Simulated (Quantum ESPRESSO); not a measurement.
Computed results, one entry a study. Some values are withheld and marked by numbers in brackets.

**Bands by layer and vacuum level of monolayer HfNCl, strain -4 %**

The cell holds 6 atoms: 2 Cl, 2 Hf and 2 N. Its edges and angles: a = 3.422 Å, b = 3.422 Å, c = 21.205 Å, α = 90.0°, β = 90.0°, γ = 120.0°. It derives from HfNCl. How the cell was made: sheets cut from a layered crystal; 1 sheet; biaxial strain (%): -4.; then relaxed. Regions: L1, 1 atom (1 Cl); L2, 2 atoms (1 N and 1 Hf); L3, 2 atoms (1 Hf and 1 N); rest, 1 atom (1 Cl). Vacuum lies along c.

```
CELL_PARAMETERS angstrom
3.42200 0.00000 0.00000
-1.71100 2.96354 0.00000
0.00000 0.00000 21.20521
ATOMIC_POSITIONS crystal
Cl 0.33333 0.66667 0.64977
Hf 0.66667 0.33333 0.56371
N 0.00000 0.00000 0.54016
N 0.66667 0.33333 0.45984
Hf 0.00000 0.00000 0.43629
Cl 0.33333 0.66667 0.35023
```

```
method                        : DFT, PBEsol, plane waves, ultrasoft GBRV pseudopotentials, scalar-relativistic
program                       : Quantum ESPRESSO 7.5
settings of one run           : cutoff 544.2 eV, 12×12×1 k-mesh, fd occupations, smearing width 0.02 eV, gbrv-pbesol-1.5, 32 bands, spectral half width 0.1 eV, supercell matrix ([1, 0, 0], [0, 1, 0], [0, 0, 1]), weights of the smooth orbitals' plane-wave coefficients, renormalised
notes                         : Spin–orbit coupling is left out, which matters for the heavy atoms here. The affinity uses the Kohn–Sham gap, which is too small, so the true affinity is lower and the true ionisation potential usually higher.
ionisation potential          : [1]
electron affinity (Kohn–Sham) : [2]
```

**Question.** What are the withheld values?

[1] ionisation potential (HfNCl): 6.40 eV. The valence top of monolayer HfNCl, strain -4 % lies 6.40 eV below the vacuum and the lowest empty level 3.99 eV.
[2] electron affinity (Kohn–Sham) (HfNCl): 3.99 eV. The valence top of monolayer HfNCl, strain -4 % lies 6.40 eV below the vacuum and the lowest empty level 3.99 eV.

Wall times in the study that this comes from, which may hold more runs than are used here (HfNCl, 6 atoms, cutoff 544.2 eV), on shared hosts:

| program | run | level | k-mesh | hardware | wall time |
| --- | --- | --- | --- | --- | --- |
| Quantum ESPRESSO's pw.x | relaxation of atoms | PBEsol+D3(BJ) | 6×6×1 | 4 MPI ranks of Intel Xeon at 2.70GHz | 3.1 min |
| Quantum ESPRESSO's pw.x | SCF | PBEsol | 12×12×1 | 4 MPI ranks of Intel Xeon at 2.70GHz | 58 s |
| Quantum ESPRESSO's pp.x and average.x | post-processing | PBEsol | 12×12×1 | 1 thread of Intel Xeon at 2.70GHz | 4.2 s |
| Quantum ESPRESSO's pw.x | bands at fixed density | PBEsol | – | 4 MPI ranks of Intel Xeon at 2.70GHz | 43 s |

Each time is that of one step. Some steps read the files of earlier runs, which need not all be listed here.

[Logs are printed without paths, hosts, clocks, repeated set-up lines and the standing remarks that a program may print on its own settings, such as how far it seeks lower states.]

[Hosts, paths, dates, database ids (printed as entryN), source tags and the programs' standing remarks are cut or masked in the printed files.]

[Maps of the electrostatic potential energy from the unnamed code leave out the sawtooth potential of an applied field or a dipole correction, so their vacuum need not be flat; work functions include it.]
